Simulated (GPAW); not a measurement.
**GeAs (P-1): G0W0 on several meshes in GPAW**

Aim: the GW shift of GeAs (P-1) against the k mesh.

Calculated with GPAW 26.7.0; LDA and many-body steps on it, plane waves.

Report form: the programs' logs are mostly left out.

## 1. Set-up

The cell holds 12 atoms: 6 Ge and 6 As. Cell: a = 3.788 Å, b = 8.468 Å, c = 9.823 Å, α = 75.1°, β = 90.0°, γ = 77.1°.

Structure file:

```xyz
12
Lattice="3.7876 0.0000 0.0000 1.8880 8.2553 0.0000 0.0044 2.5854 9.4767" Properties=species:S:1:pos:R:3 pbc="T T T"
Ge    1.8918    4.5005    1.9816
Ge    3.7882    6.3402    7.4951
Ge    1.8889    2.3683    0.7660
Ge    3.7911    8.4724    8.7107
Ge    3.7861    2.1731    3.8799
Ge    1.8939    8.6676    5.5969
As    3.7852    6.0374    1.6823
As    1.8948    4.8033    7.7944
As    3.7813    1.0694    1.6525
As    1.8988    9.7713    7.8242
As    1.8926    3.7020    4.2930
As    3.7874    7.1387    5.1837
```

The cell and positions are those that the Materials Project relaxed with its own functionals (PBE, PBE+U or r2SCAN), kept fixed.

## 2. Empty states on the mesh, 4×2×2 mesh, 682 bands

This step: GPAW 26.7.0; DFT, LDA, plane waves, PAW.

The sums over transitions need many empty states on a uniform mesh; this step solves for them.

Input file run.py:

```python
import json
import numpy as np
from gpaw.mpi import world
from gpaw import GPAW

calc = GPAW('gs.gpw').fixed_density(kpts={'size': (4, 2, 2), 'gamma': True},
    parallel={'domain': 1, 'band': 1},
    txt='nscf.txt')
calc.diagonalize_full_hamiltonian(nbands=682)
calc.write('full.gpw', mode='all')
res = {}
kpts = calc.get_ibz_k_points()
res['kpts'] = kpts
res['eigenvalues'] = [calc.get_eigenvalues(kpt=k) for k in range(len(kpts))]
res['n_electrons'] = calc.get_number_of_electrons()

if world.rank == 0:
    with open('result.json', 'w') as f:
        json.dump(res, f, default=lambda x: x.tolist())
```

Command:

```console
$ mpirun -n 4 gpaw python run.py
```

Elapsed: 13 min, on 4 MPI ranks of Arm Neoverse V1, shared host; peak memory 15 GiB; 52 min of CPU time.

This step gave:

```yaml
gap: 0.4377 eV
k_of_the_valence_top: 0, 0.5, 0.5
k_of_the_conduction_bottom: 0, 0.5, 0.5
least_direct_gap: 0.4377 eV
k_points_computed: 12
lowest_point_of_the_top_converged_band_above_the_valence_top: 88.6634 eV
```

On this mesh the gap is 0.438 eV.

## 3. 4×2×2

Now the one-shot GW correction: screening in the RPA, then the self-energy of the levels asked for.

This step: G0W0 on LDA, plane waves, PAW.

Input file run.py:

```python
import json
import numpy as np
from gpaw.mpi import world
from gpaw.response.g0w0 import G0W0

gw = G0W0('full.gpw',
    filename='gw',
    kpts=[0, 3],
    bands=(25, 29),
    ecut=60,
    nbands=312,
    integrate_gamma='WS',
    ppa=True)
gw.calculate()
res = {mode: {k: v for k, v in r.items() if k != 'sigma_eskwn'}
       for mode, r in gw.all_results.items()}

if world.rank == 0:
    with open('result.json', 'w') as f:
        json.dump(res, f, default=lambda x: x.tolist())
```

Command:

```console
$ mpirun -n 4 gpaw python run.py
```

Run time: 4.5 min. Hardware: 4 MPI ranks; peak memory 2.6 GiB.

Numbers from this step:

```
G0W0 gap on the points computed              : 0.9791 eV
least direct G0W0 gap on the computed points : 0.9791 eV
Z at the valence top                         : 0.7795
Z at the conduction bottom                   : 0.7903
starting gap on the mesh                     : 0.4377 eV
k of the valence top                         : 0, 0.5, 0.5
k of the conduction bottom                   : 0, 0.5, 0.5
```

The gap on the mesh goes from 0.44 eV to 0.98 eV, a correction of +0.54 eV.

## 4. Empty states on the mesh, 4×1×1 mesh, 322 bands

This step: DFT, LDA, plane waves, PAW.

Input file run.py:

```python
import json
import numpy as np
from gpaw.mpi import world
from gpaw import GPAW

calc = GPAW('gs.gpw').fixed_density(kpts={'size': (4, 1, 1), 'gamma': True},
    nbands=375,
    convergence={'bands': 322},
    txt='nscf.txt')
calc.write('full.gpw', mode='all')
res = {}
kpts = calc.get_ibz_k_points()
res['kpts'] = kpts
res['eigenvalues'] = [calc.get_eigenvalues(kpt=k) for k in range(len(kpts))]
res['n_electrons'] = calc.get_number_of_electrons()

if world.rank == 0:
    with open('result.json', 'w') as f:
        json.dump(res, f, default=lambda x: x.tolist())
```

Command:

```console
$ mpirun -n 4 gpaw python run.py
```

Run time: 1.7 min. Hardware: 4 MPI ranks; peak memory 1 GiB; 6.8 min of CPU time.

Numbers from this step:

```
gap                                                           : 1.767 eV
k of the valence top                                          : 0.25, 0, 0
k of the conduction bottom                                    : 0, 0, 0
least direct gap                                              : 1.825 eV
k points computed                                             : 3
lowest point of the top converged band, above the valence top : 50.2928 eV
```

On this mesh the gap is 1.767 eV.

## 5. 4×1×1

This step: G0W0 on LDA, plane waves, PAW.

Input file run.py:

```python
import json
import numpy as np
from gpaw.mpi import world
from gpaw.response.g0w0 import G0W0

gw = G0W0('full.gpw',
    filename='gw',
    kpts=[0, 1],
    bands=(25, 29),
    ecut=60,
    nbands=312,
    integrate_gamma='WS',
    ppa=True)
gw.calculate()
res = {mode: {k: v for k, v in r.items() if k != 'sigma_eskwn'}
       for mode, r in gw.all_results.items()}

if world.rank == 0:
    with open('result.json', 'w') as f:
        json.dump(res, f, default=lambda x: x.tolist())
```

Command:

```console
$ mpirun -n 4 gpaw python run.py
```

Elapsed: 38 s, on 4 MPI ranks; peak memory 2 GiB; 2.5 min of CPU time.

This step gave:

```
G0W0 gap on the points computed              : 2.364 eV
least direct G0W0 gap on the computed points : 2.395 eV
Z at the valence top                         : 0.7768
Z at the conduction bottom                   : 0.7898
starting gap on the mesh                     : 1.767 eV
k of the valence top                         : 0.25, 0, 0
k of the conduction bottom                   : 0, 0, 0
```

Against G0W0 in GPAW (4×2×2 mesh, 312 bands, screening to 60 eV, Godby-Needs plasmon pole), the gap moves by +1.385 eV.

## 6. Side by side

Times are wall times on 4 MPI ranks of Arm Neoverse V1, shared host, good to a factor of about two.

```tsv
run	mesh	bands	screening cutoff (eV)	DFT gap (eV)	gap on the mesh (eV)	direct (eV)	time
4×2×2	4×2×2	312	60	0.438	0.979	0.979	4.5 min
4×1×1	4×1×1	312	60	1.767	2.364	2.395	38 s
```

## 7. What came out

| Property | Result |
| --- | --- |
| 4×2×2 | 0.979 eV |
| 4×1×1 | 2.364 eV |
| known limits | not at the basis limit; no spin-orbit coupling; coarse k mesh |

4×1×1: +1.385 eV against 4×2×2, +1.329 eV of it in the start. Bands and cutoff are finite, so the gap is not at the basis limit. The miss can reach some tenths of an eV and take either sign; the mesh is an error of its own. These stock PAW sets were not made for GW; the filled d or f shell of As and Ge lies in the frozen core, which bears on start and correction. In the G0W0 runs levels were corrected at 2 k points alone, so a gap called «on the mesh» is the least over those, and an edge elsewhere would be missed. The 4×2×2 mesh is coarse for this cell, which bears on the long-range parts of exchange and screening. Mesh or cutoff lie under what a gap needs, so these runs test behaviour and cost; their gaps are not to be quoted. The many-body steps are scalar-relativistic: spin-orbit coupling is not in them.

[Paths, hosts, dates, memory and timing lines, banners, echoed tables and standing remarks are left out of the program output.]

[Logs are printed without paths, hosts, clocks, repeated set-up lines and the standing remarks that a program may print on its own settings, such as how far it seeks lower states.]

[Runs of the session that timed out or met a known fault of the program may be left out.]

[Hosts, paths, dates, database ids (printed as entryN), source tags and the programs' standing remarks are cut or masked in the printed files.]
